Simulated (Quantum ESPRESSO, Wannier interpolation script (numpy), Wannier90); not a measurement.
# Sc: intrinsic spin Hall effect, part 2 of 2

Wanted: a Wannier model of Sc with spin–orbit coupling and its spin Hall conductivity.

Quantum ESPRESSO and Wannier90; PBE, plane waves, spinors with spin–orbit coupling; Wannier interpolation.

So far. Step 2 (The state with spin–orbit coupling): The run, held to time reversal, converged; its Fermi energy lies at 9.09 eV on this program's zero.

### Step 7. Check of the interpolation

Level of this step: PBE plane-wave DFT on spinors with spin-orbit coupling, PseudoDojo norm-conserving fully relativistic potentials; Wannier interpolation (Wannier90).

Before any sum the model is held against the path.

w.win

```
(the same file with)
geninterp = true
```

Run with:

```bash
OMP_NUM_THREADS=1 postw90.x w > geninterp.out
```

The log of the run:

```text
[excerpt: banners, tables of k-points and intermediate centres left out]
                                    SYSTEM
                                    ------
                              Lattice Vectors (Ang)
                    a_1     3.309000   0.000000   0.000000
                    a_2    -1.654500   2.865678   0.000000
                    a_3     0.000000   0.000000   5.273300
                   Unit Cell Volume:      50.00422  (Ang^3)
                        Reciprocal-Space Vectors (Ang^-1)
                    b_1     1.898817   1.096282  -0.000000
                    b_2     0.000000   2.192565   0.000000
                    b_3     0.000000  -0.000000   1.191509
 *----------------------------------------------------------------------------*
 |   Site       Fractional Coordinate          Cartesian Coordinate (Ang)     |
 +----------------------------------------------------------------------------+
 | sc   1   0.33333   0.66667   0.25000   |   -0.00000   1.91045   1.31832    |
 | sc   2   0.66667   0.33333   0.75000   |    1.65450   0.95523   3.95498    |
 *----------------------------------------------------------------------------*
 *-------------------------------- POSTW90 -----------------------------------*
 |  Number of Wannier Functions               :                36             |
 |  Number of electrons per state             :                 1             |
 |  Scissor shift applied to conduction bands :             0.000             |
 |  Number of valence bands                   :       not defined             |
 |  Fermi energy (eV)                         :             0.000             |
 |  Output verbosity (1=low, 5=high)          :                 1             |
 |  Timing Level (1=low, 5=high)              :                 1             |
[... cut ...]
 *----------------------------------------------------------------------------*
 *----------------------------------------------------------------------------*
 *------------------------Generic Band Interpolation--------------------------*
 |  Compute Properties at given k-points      :                 T             |
 |  Calculate band gradients                  :                 F             |
 |  Write data into a single file             :                 T             |
 *----------------------------------------------------------------------------*
 *---------------------------------- K-MESH ----------------------------------*
 +----------------------------------------------------------------------------+
 |                    Distance to Nearest-Neighbour Shells                    |
 |                    ------------------------------------                    |
 |          Shell             Distance (Ang^-1)          Multiplicity         |
 |          -----             -----------------          ------------         |
 +----------------------------------------------------------------------------+
 | The b-vectors are chosen automatically                                     |
 | The following shells are used:                       1,  2                 |
 +----------------------------------------------------------------------------+
 |                        Shell   # Nearest-Neighbours                        |
 |                        -----   --------------------                        |
 |                          1               2                                 |
 |                          2               6                                 |
 +----------------------------------------------------------------------------+
 | Completeness relation is fully satisfied [Eq. (B1), PRB 56, 12847 (1997)]  |
 +----------------------------------------------------------------------------+
 |                  b_k Vectors (Ang^-1) and Weights (Ang^2)                  |
 |                  ----------------------------------------                  |
 |            No.         b_k(x)      b_k(y)      b_k(z)        w_b           |
 |            ---        --------------------------------     --------        |
 +----------------------------------------------------------------------------+
 |                           b_k Directions (Ang^-1)                          |
 |                           -----------------------                          |
 |            No.           x           y           z                         |
 |            ---        --------------------------------                     |
 +----------------------------------------------------------------------------+
 Reading restart information from file w.chk :
 written on   at 22:32:26 ... done
 *---------------------------------------------------------------------------*
 |                      Generic Band Interpolation routines                  |
 *---------------------------------------------------------------------------*
 |                                All done.                                  |
 *---------------------------------------------------------------------------*
 *===========================================================================*
 *===========================================================================*
 All done: postw90 exiting
```

Wannier model against the run's bands. Electronic bands along the path, in eV, zero at the Fermi level; # counts the bands kept:

```csv
point,#1,#2,#3,#4,#5,#6,#7,#8
Γ,-5.10,-5.10,-1.65,-1.65,0.41,0.41,1.59,1.59
halfway,-3.89,-3.89,-0.78,-0.78,-0.24,-0.24,0.46,0.46
M,-1.55,-1.55,-1.03,-1.03,-0.68,-0.68,-0.34,-0.34
halfway,-1.25,-1.25,-0.80,-0.80,-0.56,-0.56,-0.40,-0.40
K,-0.67,-0.67,-0.64,-0.64,-0.61,-0.61,-0.44,-0.44
halfway,-3.49,-3.49,-0.56,-0.56,-0.32,-0.32,0.21,0.21
Γ,-5.10,-5.10,-1.65,-1.65,0.41,0.41,1.59,1.59
halfway,-4.65,-4.65,-2.24,-2.24,0.49,0.49,1.47,1.47
A,-3.73,-3.73,-3.73,-3.73,0.86,0.86,0.86,0.86
halfway,-2.61,-2.61,-2.61,-2.61,0.43,0.43,0.43,0.43
L,-1.45,-1.45,-1.45,-1.45,0.06,0.06,0.06,0.06
```

The same for DFT:

```csv
point,#1,#2,#3,#4,#5,#6,#7,#8
Γ,-5.10,-5.10,-1.65,-1.65,0.41,0.41,1.59,1.59
M,-1.58,-1.58,-1.03,-1.03,-0.68,-0.68,-0.29,-0.29
K,-0.66,-0.66,-0.65,-0.65,-0.58,-0.58,-0.44,-0.44
Γ,-5.10,-5.10,-1.65,-1.65,0.41,0.41,1.59,1.59
A,-3.62,-3.62,-3.62,-3.62,0.89,0.89,0.89,0.89
L,-1.45,-1.45,-1.45,-1.45,0.04,0.04,0.04,0.04
```

This step gave:

| Property | Result |
| --- | --- |
| miss along the path near the Fermi energy, r.m.s. | 0.0137 eV |
| miss along the path near the Fermi energy, largest | 0.0531 eV |

### Step 8. Sums over the zone

Now the model is summed over the zone. Several meshes show the convergence; the finer ones use the symmetry of the state to skip equivalent points.

A script takes Wannier90's subspace and gauge as they are, with no iterations of its own, and reads the exact spin matrices. Pairs of states closer than 0.02 eV are damped in the spin and orbital sums (the key broadening serves the optics alone). Meshes are rounded to multiples of the Wannier mesh, and the results are averaged over the point group, which imposes its zeros and equalities. The key l_leaves_out drops the listed p shells from the orbital operator. 

berry.in

```
seed = w
model = wannier90
reduce_mesh = true
fermi_energy = 9.08961
temperature = 300
threads = 4
electrons = 6
meshes = 35 35 21  70 70 42  105 105 63
outer_window = 3.79 39.02
frozen_window = 3.79 12.09
l_leaves_out = 2 5  # p shells of the metals
broadening = 0.2
```

Run with:

```bash
python berry.py berry.in
```

The log of the run:

```text
Wannier interpolation of Berry-phase quantities

 bands 74, functions 36, k-points 75 (5 5 3), neighbours 8
 states in the outer window: 64 to 70; frozen: 14 to 20
 subspace: Omega_I = 36.3792 A^2 [...]; least singular value of the projections 1.42e-01; [...]; share on the trial orbitals 0.9859
 total spread 62.0128 A^2
   n      centre (A)                     spread (A^2)
   1    0.0000    1.9104    1.3183     2.4588
   2    0.0000    1.9104    1.3183     2.4588
   3    0.0000    1.9105    1.3183     2.6936
   4    0.0000    1.9105    1.3183     2.6936
   5    0.0000    1.9227    1.3183     2.6117
   6    0.0000    1.9227    1.3183     2.6117
[...]
sums are averaged over 48 operations of the point group (24 with time reversal)
 Fermi level of the model for 6 electrons at 300 K: 9.0993 eV (+10 meV from the typed one)
 model ready after 13 s

 anomalous Hall conductivity at the Fermi level (S/cm)
   mesh            T = 0: yz          zx          xy    |  T: yz          zx          xy       seconds   points summed
   35   35   21          0.0         0.0         0.0  |         0.0         0.0         0.0      25.5     25725
   70   70   42          0.0         0.0         0.0  |         0.0         0.0         0.0      13.5     14400
  105  105   63          0.0         0.0         0.0  |         0.0         0.0         0.0      40.8     39600
 mesh 35 35 21: spin Hall z:xy x:yz y:zx      29.7      12.1      11.1; orbital    3623.2    2958.2    2832.2; Nernst   0.000   0.000   0.000
 mesh 70 70 42: spin Hall z:xy x:yz y:zx      37.4      11.9      11.0; orbital    3611.7    2958.9    2841.3; Nernst   0.000   0.000   0.000
 mesh 105 105 63: spin Hall z:xy x:yz y:zx      36.0      12.0      11.0; orbital    3624.7    2958.4    2826.7; Nernst   0.000   0.000   0.000
 largest part removed by the averaging on the shifted mesh 35 35 21 (noise of model and mesh): ahc 0, shc 0, ohc 33

 at the Fermi level, T = 300 K: states below 6.000, density of states 4.329 /eV a cell
[...]
plasma energies xx yy zz (eV):    2.916    2.916    4.808
[...]
spin Hall conductivity ((hbar/e) S/cm); rows current, columns field
   x         0.0        0.0        0.0
             0.0        0.0       12.0
             0.0      -11.0        0.0
   y         0.0        0.0      -12.0
             0.0        0.0        0.0
            11.0        0.0        0.0
   z         0.0       36.0        0.0
           -36.0        0.0        0.0
             0.0        0.0        0.0
 orbital (atom-centred) Hall conductivity ((hbar/e) S/cm); rows current, columns field
   x         0.0        0.0        0.0
             0.0        0.0     2958.4
             0.0    -2826.7        0.0
   y         0.0        0.0    -2958.4
             0.0        0.0        0.0
          2826.7        0.0        0.0
   z         0.0     3624.7        0.0
         -3624.7        0.0        0.0
             0.0        0.0        0.0
[...]
done after 93 s
```

Elapsed: 94 s, on 4 threads; peak memory 0.42 GiB.

The model follows the run's bands within 1.5 eV of the Fermi energy to 14 meV r.m.s. and 53 meV at worst, inside the 50 and 400 meV that were set as limits.

On the meshes from coarse to fine the spin Hall component z:xy at 300 K reads 30, 37 and 36 (hbar/e) S/cm. The last step changes it by about 4 %.

T = 300 K, mesh [105, 105, 63]. Table of spin Hall conductivity by shift of the Fermi energy, zero at the neutral filling; values in (hbar/e) S/cm:

```csv
shift of the Fermi energy (eV),z:xy,x:yz,y:zx
-1.50,10,3.9,3.8
-1.40,13.1,5.1,4.8
-1.30,15.3,6.4,6
-1.20,18,7.9,7.4
-1.10,21.6,9.8,9.2
-1.00,26.8,12.5,11.8
-0.90,35.2,16.2,15.4
-0.80,51.6,21.4,20.6
-0.65,157,40.9,39.5
-0.55,159,96,93.8
-0.45,138,117,116
-0.35,130,54.5,54.5
-0.25,135,30.8,30.5
-0.15,93.8,28,26.4
-0.05,49.1,16.5,15.2
0.00,36,12,11
0.05,28.6,9.8,9
0.15,9.7,17.8,18.3
0.25,8.5,46.5,46.1
0.35,13.4,7.4,7.9
0.45,-1,-2.2,0.4
0.55,-9.4,-6.8,-2
0.65,-13.9,-11.6,-3.2
0.80,-29.4,-22.8,-3
0.90,-40.4,-25.5,-7.4
1.00,-36.8,-29.9,-16.9
1.10,-62.7,-42.2,-33.9
1.20,-53.3,-61.5,-57.3
1.30,-64.1,-93.1,-92.6
1.40,-116,-122,-124
1.50,-236,-296,-294
```

Lorentzian half width 0.2 eV; sound only where both levels lie in the frozen window. Table of interband conductivity by photon energy:

```csv
photon energy (eV),Re xx = Re yy (S/cm),Re zz (S/cm)
0.000,1519,685
0.200,1640,764
0.400,1898,950
0.600,2312,1139
0.800,2988,1434
1.000,3805,1994
1.200,4488,2877
1.400,4967,3978
1.600,5219,4901
1.800,5134,5411
2.000,4776,5791
2.200,4225,5894
2.400,3832,5391
2.600,3684,4560
2.800,3495,3879
3.000,3224,3469
3.200,3078,3252
3.400,3145,3223
3.600,3369,3350
3.800,3530,3291
4.000,3350,3043
4.200,2787,2606
4.400,2248,2192
4.600,1953,1870
4.800,1811,1725
5.000,1769,1725
5.200,1883,1855
5.400,2249,2182
5.600,2973,2937
5.800,3972,3892
6.000,5137,3852
```

### Step 9. Spin Hall conductivity by postw90

postw90 gives one component by its own formula, as a check of size and sign.

w.win

```
(the same file with)
berry = true
berry_task = shc
shc_method = qiao
berry_kmesh = 20 20 12
shc_alpha = 3
shc_beta = 1
shc_gamma = 2
kubo_adpt_smr = false
kubo_smr_fixed_en_width = 0.1
fermi_energy_min = 8.0896
fermi_energy_max = 10.0896
fermi_energy_step = 0.1
```

Run with:

```bash
OMP_NUM_THREADS=1 mpirun -n 4 postw90.x w > shc.out
```

The log of the run:

```text
[excerpt: banners, tables of k-points and intermediate centres left out]
                                    SYSTEM
                                    ------
                              Lattice Vectors (Ang)
                    a_1     3.309000   0.000000   0.000000
                    a_2    -1.654500   2.865678   0.000000
                    a_3     0.000000   0.000000   5.273300
                   Unit Cell Volume:      50.00422  (Ang^3)
                        Reciprocal-Space Vectors (Ang^-1)
                    b_1     1.898817   1.096282  -0.000000
                    b_2     0.000000   2.192565   0.000000
                    b_3     0.000000  -0.000000   1.191509
 *----------------------------------------------------------------------------*
 |   Site       Fractional Coordinate          Cartesian Coordinate (Ang)     |
 +----------------------------------------------------------------------------+
 | sc   1   0.33333   0.66667   0.25000   |   -0.00000   1.91045   1.31832    |
 | sc   2   0.66667   0.33333   0.75000   |    1.65450   0.95523   3.95498    |
 *----------------------------------------------------------------------------*
 *-------------------------------- POSTW90 -----------------------------------*
 |  Number of Wannier Functions               :                36             |
 |  Number of electrons per state             :                 1             |
 |  Scissor shift applied to conduction bands :             0.000             |
 |  Number of valence bands                   :       not defined             |
 |  Fermi energy     :      21 steps from    8.090 to   10.090 eV             |
 |  Output verbosity (1=low, 5=high)          :                 1             |
 |  Timing Level (1=low, 5=high)              :                 1             |
[... cut ...]
 +----------------------------------------------------------------------------+
 | Completeness relation is fully satisfied [Eq. (B1), PRB 56, 12847 (1997)]  |
 +----------------------------------------------------------------------------+
 |                  b_k Vectors (Ang^-1) and Weights (Ang^2)                  |
 |                  ----------------------------------------                  |
 |            No.         b_k(x)      b_k(y)      b_k(z)        w_b           |
 |            ---        --------------------------------     --------        |
 +----------------------------------------------------------------------------+
 |                           b_k Directions (Ang^-1)                          |
 |                           -----------------------                          |
 |            No.           x           y           z                         |
 |            ---        --------------------------------                     |
 +----------------------------------------------------------------------------+
 Reading restart information from file w.chk :
 written on   at 22:32:26 ... done
 Reading overlaps from w.mmn in get_AA_R
 Reading spin matrices from w.spn in get_SS_R : Created
 Reading spin matrices from w.spn in get_SHC_R : Created
 Reading overlaps from w.mmn in get_SHC_R
 Properties calculated in module  b e r r y
   * Spin Hall Conductivity
     Qiao's SHC (Phys.Rev.B 98.214402)
     Fermi energy scan
 Calculation started
 Interpolation grid: 20 20 12
 Using fixed smearing
       fixed smearing width    0.100 eV
 Output data files related to Spin Hall conductivity:
   * w-shc-fermiscan.dat
 All done: postw90 exiting
```

T = 0 K, mesh [20, 20, 12]. Table of spin Hall conductivity, y:zx by shift of the Fermi energy, zero at the Fermi energy typed for the model:

```csv
shift of the Fermi energy (eV),"spin Hall conductivity, y:zx ((hbar/e) S/cm)"
-1.000,-39.4
-0.900,-35.2
-0.800,-31.2
-0.700,-20.3
-0.600,-0.9
-0.500,23
-0.400,10.7
-0.300,-14.3
-0.200,-25.9
-0.100,-27
0.000,-37
0.100,-40.4
0.200,46.5
0.300,-2.1
0.400,-88.2
0.500,-90.6
0.600,-90.1
0.700,-86.9
0.800,-82.8
0.900,161
1.000,155
```

The scan is centred on the Fermi energy typed for the model. At zero temperature and on this coarse mesh it is a rough check: at zero shift it gives -37, and the dense sum at 300 K gave 11 for this component. The two also damp close pairs of states differently (0.1 and 0.02 eV), which matters where spin–orbit splittings are that small.

### Step 10. By hand

The volume an atom is 25.00 Å³, and its cube root, d = 2.92 Å, serves as a length scale. One conductance quantum over that length gives (e²/h)/d = 3.874×10⁻⁵ S / 2.92×10⁻⁸ cm = 1327 S/cm. The computed 36 (ħ/e) × S/cm is 0.03 of that. For a sample with a resistivity of 50 μΩ cm (σ = 2×10⁴ S/cm, a value assumed for the example) the spin Hall angle, θ = (2e/ħ) σ_s/σ, would be 2 × 36/20000 = 0.36 %; authors who leave out the factor 2 quote half of that.

### Step 11. Outcome

* spin Hall conductivity z:xy (spin:current,field) at 300 K: 36 (hbar/e) S/cm
* Wannier functions: 36, miss along the path 14 meV r.m.s. near the Fermi energy

In words: The spin Hall conductivity z:xy is 36 (hbar/e) S/cm, a small value. Within ±1.0 eV this spin Hall component is largest in size, about 169, with the Fermi energy shifted by -0.60 eV, and it changes sign in that range; away from zero shift the mesh wasn't checked. Only the intrinsic part is computed; wherever there are carriers, scattering adds side-jump and skew parts of either sign.

[Logs and program files are shortened in this print: banners, set-up blocks, solver, clock and traceback lines can be left out without a mark of their own.]

[Logs are printed without paths, hosts, clocks, repeated set-up lines and the standing remarks that a program may print on its own settings, such as how far it seeks lower states.]

[Hosts, paths, dates, database ids (printed as entryN), source tags and the programs' standing remarks are cut or masked in the printed files.]

[Where a cell is said to come from a database of computed structures, the database is the Materials Project.]

[Lattice constants of own cells that a recipe calls measured were typed without a cited source.]

[This study's Quantum ESPRESSO runs used version 7.5.]
